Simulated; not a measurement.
# V_F (site 2) in SrMgF4 (Cmc2_1), charge 0, part 2 of 2

Aim: the structure, spin and electronic states of V_F (site 2) in SrMgF4 (Cmc2_1) with charge 0. The model is a cell of 24 host atoms with 1 F taken out.

Plane-wave PAW DFT, PBEsol; relaxation and single points of a defect supercell.

So far: The starting structure; Relaxation, PBEsol.

**3. Levels and charges at this geometry**

Level of this step: plane-wave PAW DFT, PBEsol; single point of a neutral defect supercell on the structure relaxed with PBEsol.

The relaxed structure is kept and the sampling changed to a 2×2×2 shifted mesh. This run also reports how far each state near the gap is spread, and the spin density at the nuclei.

The sampling is now a 2×2×2 shifted mesh.

Contents of q0_M1.point/input.yaml:

```yaml
crystal:
  checkpoint: "../q0_M1.relax_smeared.run"
  host: checkpoint
basis:
  ecutwfc: 420
  xc_grid: 2
hamiltonian:
  xc: pbesol
kpoints:
  mp_grid: { grid: [2, 2, 2], shift: [0.5, 0.5, 0.5] }
magnetization:
  spin_polarized: true
  initial_magnetization: 1
  spin_locking: { lock_magnetization: hard }
scf:
  occupations: { method: fermi_dirac, width: 0.01 }
  max_iter: 80
output:
  forces: true
  eigenvalues: true
  charged_corrections:
    epsilon: [2.24, 2.16, 2.21]
    static_epsilon: [7.57, 17.43, 8.17]
    defect_position: [0.419308, 0.191832, 0.677233]
  eigenstates: { localisation: true }
  populations: true
  efg: {}
  band_densities: [{ bands: [v1, v1] }, { bands: [c1, c1] }]
  write_density: true
  write_potential: true
  volumetric_format: npy
  elf: true
checkpoint:
  read: "../q0_M1.relax_smeared.run"
  write: "../q0_M1.point.run"
  compress: false
  write_wavefunctions: false
  write_every: 100000
```

Command:

```bash
dft run input.yaml --threads 4 --pin off --max-ram 7536MiB --backend cpu --events-out ev --progress --plain --runs-dir out
```

Numbers of over 12 decimals in the logs are rounded to 6 here.

Log:

```text
[...]
crystal.checkpoint: the structure is that of <dir>, a `relax` run, at its step 8: its result, under pbesol at a charge of 0 e; 23 atoms read, 0 with a starting moment; crystal.structure_sha256 for this input is
Sr: output.efg is read without spin–orbit coupling, which moves field gradients at and beside such atoms by some per cent and up to a factor of two; PAW files take it under magnetization.noncollinear and magnetization.spin_orbit
[...]
Crystal: 23 atoms, lattice volume = 318.992 Å³
Basis set: ecut = 420 eV, 6245 PW (Γ), exchange–correlation on 108×80×108 points (8 copies of the dense FFT grid, shifted against one another)
Bands: 116, of which v1, the nominal top of the filled ones, is band 93 counted from 1 (92 counted from 0)
Symmetry: 1 space group operations
[...]
k-points: 4 of 8 (time reversal used)
[...]
Stability of the state it starts from, as read at its close in the collinear treatment: not read negative (Ritz values of 1 − χ₀K, real part plus size of imaginary part, from 1.1 to 1.7, by its mixing steps under no symmetry); [...]
Starting moments: Σ|m| = 1 μB on 23 of 23 sites; this step starts from the density that it was given
[...]
iter 1 solved again at ethr=2.42e-5 eV; its pass at ethr=3.10e-3 eV (dr2=4.48e-2 eV) is discarded
[...]
SCF iter   9: F=-33664.426019 eV  HF=-33664.426019 eV  |F-HF|=5.68e-9  |Δ(HF+E_count)|=   1.14e-8  Δρ=1.19e-6 (↑1.19e-6 ↓1.18e-6)  dr2=1.09e-8  dr2_m=6.46e-11  M=1.000 μB ∫|m|=1.008 μB  ethr=2.15e-11  ⟨swp⟩=8.5  Hψ=5936  notcnv=0
SCF 1 converged in 9 iterations: F = -33664.426019 eV  dr2 = 1.09e-8
[...]
SCF converged after 9 iterations
[...]
Magnetization: 1.0000 μB (93.0000 up, 92.0000 down)
Absolute magnetization: 1.0075 μB (∫|ρ↑−ρ↓|, with the PAW one-centre terms)
[...]
Per-site moments (μB) at R_I (Å): [(0.00802515, 1.010258), (0.021718, 0.995854), (0.000398161, 0.798908), [... 20 left out ...]
Free energy (F): -33664.426019 eV
[...]
Internal energy: -33664.426019 eV  (E = F + TS)
E sigma→0 (E₀):  -33664.426019 eV
Fermi energy:    9.114873 (↑ 9.589469, ↓ 6.149012) eV
[...]
--- Forces (eV/Å), atoms counted from 1 ---
  atom   1  Sr     0.01895472     0.01330191    -0.03046258
  atom   2  Sr     0.18932630     0.09453607     0.09262227
  [... 1 atom left out ...]
  atom   4  Mg    -0.00360340    -0.19933322    -0.27525438
  [... 1 atom left out ...]
  atom   6  F      0.00678323     0.18903734    -0.11260505
  [... 1 atom left out ...]
  atom   8  F     -0.09068213    -0.21671483     0.03127169
  atom   9  F      0.00393014    -0.05854965     0.08891841
  [... 1 atom left out ...]
  atom  11  F     -0.11732240    -0.01719311     0.06653874
  [... 1 atom left out ...]
  atom  13  Sr    -0.21588005     0.12073367     0.08119397
  [... 5 atoms left out ...]
  atom  19  F      0.01139194     0.06000687     0.03610711
  atom  20  F      0.08797770    -0.20167458     0.02093759
  [... 2 atoms left out ...]
  atom  23  F      0.11781512    -0.04475084     0.06559369
  max |Σ_I F_I| component: 1.21e-5 eV/Å
--- PAW observables at the nuclei: V_zz in 10²¹ V/m², potentials from the cell's mean, atoms counted from 1 ---
  [... 2 lines on atoms farther from the defect left out ...]
  atom   2  Sr V_zz =    +7.029673   η = 0.4822   by run symmetry: allowed
            electrostatic potential = -5507.318893 V   contact ρ = 400380.321861 e/Å³   contact ρ_s (e/Å³): all electrons +2.895391, valence +2.880953
  [... 2 lines on atoms farther from the defect left out ...]
  atom   4  Mg V_zz =    +1.212903   η = 0.1228   by run symmetry: allowed
[...]
atom   6  F  V_zz =    +2.337170   η = 0.5518   by run symmetry: allowed
[...]
atom   8  F  V_zz =    +0.883750   η = 0.0831   by run symmetry: allowed
[...]
atom   9  F  V_zz =    +1.171195   η = 0.3484   by run symmetry: allowed
[...]
atom  11  F  V_zz =    +3.919646   η = 0.3627   by run symmetry: allowed
[...]
atom  13  Sr V_zz =    +6.702140   η = 0.4856   by run symmetry: allowed
[...]
atom  19  F  V_zz =    +2.829054   η = 0.1489   by run symmetry: allowed
[...]
atom  20  F  V_zz =    +0.874034   η = 0.4953   by run symmetry: allowed
[...]
atom  23  F  V_zz =    +4.125150   η = 0.4892   by run symmetry: allowed
[...]
--- Band table (eV; the first three rows and the last of 8) ---
[...]
[... further k-points left out ...]
--- Löwdin populations: 23 sites ---
  site symbol       q [e]    m [muB]
     0     Sr      8.3017     0.0658
     1     Sr      8.3721     0.1488
  [... 1 atom left out ...]
     3     Mg      8.5633     0.2424
  [... 1 atom left out ...]
     5      F      7.7756     0.0135
  [... 1 atom left out ...]
     7      F      7.7717     0.0066
     8      F      7.7772     0.0174
  [... 1 atom left out ...]
    10      F      7.7793     0.0137
  [... 1 atom left out ...]
    12     Sr      8.3491     0.1239
  [... 5 atoms left out ...]
    18      F      7.7747     0.0129
    19      F      7.7724     0.0063
  [... 2 atoms left out ...]
    22      F      7.7821     0.0134
  spilling = 0.007829 (of n_electrons = 185.000000)
--- Band densities, each state counted as filled ---
  window                                       electrons  max residual (eV)  cut levels
  bands: [v1, v1]                    1.000000 + 1.000000             8.9e-5           0
  bands: [c1, c1]                    1.000000 + 1.000000             2.0e-4           0
```

It took 11 s on 4 threads of Intel Xeon 6975P-C (Granite Rapids), shared host; peak memory 1.1 GiB.

Under PBEsol at a 2×2×2 shifted mesh the largest force component on this structure is 0.28 eV/Å, so it isn't at rest in these settings.

States next to the filling edge at the first k-point, on the run's own zero (eigenstates.tsv). The participation number counts the atoms that a state is spread over, of 23; bands count from 0.

| spin | band | energy (eV) | occupation | participation | largest share on | share |
| --- | --- | --- | --- | --- | --- | --- |
| down | 86 | 2.382 | 1.00 | 11.6 | F17 | 0.13 |
| down | 87 | 2.407 | 1.00 | 12.7 | F17 | 0.15 |
| down | 88 | 2.500 | 1.00 | 10.4 | F16 | 0.22 |
| down | 89 | 2.517 | 1.00 | 10.1 | F22 | 0.20 |
| down | 90 | 2.591 | 1.00 | 6.1 | F5 | 0.34 |
| down | 91 | 2.615 | 1.00 | 10.7 | F23 | 0.15 |
| down | 92 | 9.821 | 0.00 | 11.5 | Mg4 | 0.19 |
| down | 93 | 10.882 | 0.00 | 19.2 | Sr1 | 0.09 |
| down | 94 | 11.336 | 0.00 | 16.6 | Sr2 | 0.13 |
| down | 95 | 11.836 | 0.00 | 11.8 | Sr13 | 0.20 |
| down | 96 | 12.021 | 0.00 | 11.8 | Sr12 | 0.19 |
| up | 87 | 2.396 | 1.00 | 12.5 | F17 | 0.16 |
| up | 88 | 2.487 | 1.00 | 10.0 | F16 | 0.23 |
| up | 89 | 2.506 | 1.00 | 10.4 | F22 | 0.20 |
| up | 90 | 2.585 | 1.00 | 6.0 | F5 | 0.35 |
| up | 91 | 2.604 | 1.00 | 10.8 | F10 | 0.16 |
| up | 92 | 8.565 | 1.00 | 7.7 | Mg4 | 0.28 |
| up | 93 | 10.627 | 0.00 | 19.2 | Sr1 | 0.09 |
| up | 94 | 11.097 | 0.00 | 15.7 | Sr2 | 0.15 |
| up | 95 | 11.616 | 0.00 | 10.9 | Sr13 | 0.21 |
| up | 96 | 11.857 | 0.00 | 10.7 | Sr12 | 0.23 |
| up | 97 | 12.102 | 0.00 | 14.6 | Sr2 | 0.13 |

Under PBEsol at the first k-point of a 2×2×2 shifted mesh, the highest filled state is spin up, spread over 8 of 23 atoms, and the lowest empty one, 1.26 eV above it, is spin down, spread over 11 of 23 atoms.

Valence electrons by atom (Löwdin), nearest atoms first, with the excess over far atoms of the same element, which can also hold differences between inequivalent host sites (the log counts sites from 0):

```
atom  distance from the centre (Å)  electrons  excess
 Mg4                          2.00      8.563   0.201
 Sr2                          2.53      8.372   0.123
Sr13                          2.58      8.349   0.100
  F6                          2.67      7.776   0.002
  F9                          2.68      7.777   0.003
  F8                          2.70      7.772  -0.002
 F20                          2.71      7.772  -0.001
 F23                          2.82      7.782   0.008
```

The atoms' spheres hold 0.16 of the 1 μB, none over 0.03 μB.

Contact couplings A = (2/3) μ0 ge μB gN μN ρs / (2S h), for each element's most abundant magnetic isotope:

| atom | isotope | distance from the centre (Å) | contact spin density (e/Å³) | A (MHz) |
| --- | --- | --- | --- | --- |
| F9 | 19F | 2.68 | 0.534 | 333.1 |
| F11 | 19F | 2.96 | 0.518 | 323.2 |
| F23 | 19F | 2.82 | 0.483 | 301.2 |
| F6 | 19F | 2.67 | 0.466 | 290.5 |
| F19 | 19F | 3.01 | 0.461 | 287.5 |
| F8 | 19F | 2.70 | 0.268 | 167.2 |
| F20 | 19F | 2.71 | 0.245 | 152.6 |
| F21 | 19F | 4.72 | 0.151 | 94.5 |
| Sr2 | 87Sr | 2.53 | 2.90 | -83.4 |
| Mg4 | 25Mg | 2.00 | 1.69 | -68.6 |

Spin density in the ab plane at fractional z = 0.677, through the centre, with atoms of Sr and F within 0.45 Å of it.

Ten even steps from '_' (0.000 e/Å³) to '@' (0.071 e/Å³), each cell a mean:
```
__________..::--------::..__________________
______________........______________________
____________________________________________
____________________________________________
____________________________________________
__......________________________..__________
__..::..________________________....________
________....____......______..______________
______....__..::------::..____..____________
__________..--==++++++==--..________________
__________::++**######**==::________________
________..--++##@@@@%%##++--..______________
________..--++%%@@@@@@##==::..______________
________..::++##%%@@%%**==::..______________
________..::--++**##**==::..________________
```
Columns run along a (7.9 Å), rows up along b (5.6 Å). Atoms in or near the plane, at fractional coordinates: Sr at (0.17, 0.47), Sr at (0.67, 0.48), F at (0.92, 0.20).

ELF in the ab plane at fractional z = 0.677, through the centre, with atoms of Sr and F within 0.45 Å of it. It is the smooth field of the valence electrons, not physical close to the nuclei.

Ten even steps from '0' (0.01) to '9' (0.99), each cell a mean:
```
0000000010000133100000
1001100122200133100122
3000000366620022002576
5100001578740000004787
4012210477730133103677
1268861145412688721454
0686785011105866861011
2772287100017831772000
1684587201016865871010
1378884235314788731465
5125542489842355215777
7300013799973000027757
7300016999984100037767
5200015899973000015777
1000002444421011001333
```
Columns run along a (7.9 Å), rows up along b (5.6 Å). Atoms in or near the plane, at fractional coordinates: Sr at (0.17, 0.47), Sr at (0.67, 0.48), F at (0.92, 0.20).

Valence density in the ab plane at fractional z = 0.677, through the centre, with atoms of Sr and F within 0.45 Å of it. It is the smooth field of the valence electrons, not physical close to the nuclei.

Ten steps, logarithmic in the rise over the least value, from '0' (0 e/Å³) to '9' (11 e/Å³), each cell a mean:
```
0000000001000011000111
1000000122110111101122
2100001244321111112344
3100001356521011012565
3112211355421122212455
2245542233312455422333
1466663111113666642111
2566664100014666652000
2466664100013666642111
2356652100002455532333
4223321000001223223676
5210000000000000025898
4200000000000000014898
3100000000000000012565
1000000000000000001222
```
Columns run along a (7.9 Å), rows up along b (5.6 Å). Atoms in or near the plane, at fractional coordinates: Sr at (0.17, 0.47), Sr at (0.67, 0.48), F at (0.92, 0.20).

**4. What came out**

- charge: 0
- total moment: 1.00 μB, locked in the input
- energy gained in the first finished relaxation of this state as set up: 0.78 eV, from the randomly displaced start
- largest displacement from the ideal sites: 0.21 Å
- atoms nearest to the centre: Mg 2.00, Sr 2.53, Sr 2.58, F 2.67, F 2.68, F 2.70, F 2.71 Å
- highest filled state at the first k-point: spin up, spread over 8 of 23 atoms
- lowest empty state at the first k-point: 1.26 eV above it, spin down, spread over 11 of 23 atoms

What this shows: At charge 0 the cell relaxes by 0.78 eV from its start (a figure that depends in part on that start) in its first finished relaxation; after the last one (PBEsol) atoms stand up to 0.21 Å from the ideal sites; at the first k-point the highest filled state is spread over 8 of 23 atoms and the lowest empty one lies 1.26 eV above it. place-levels (PBEsol) holds charge 0 at 1 μB. The energy fell by 0.784 eV from the randomly displaced start; against the sites as typed, F11 ends farthest off, by 0.21 Å, once the mean shift is taken out. Keep in mind: the images are only 5.6 Å apart; PBEsol makes the gap too small and tends to spread out bound carriers; force components of up to 0.28 eV/Å remain in a run at the final settings.

[Logs are printed without paths, hosts, clocks, repeated set-up lines and the standing remarks that a program may print on its own settings, such as how far it seeks lower states.]

[Hosts, paths, dates, database ids (printed as entryN), source tags and the programs' standing remarks are cut or masked in the printed files.]

[A defect's name tells the site on which it was built; relaxed atoms can leave that site.]

[For some hosts the program warned that the k-mesh of the response run may be too coarse for force constants and the static dielectric constant; such warnings are not shown here.]
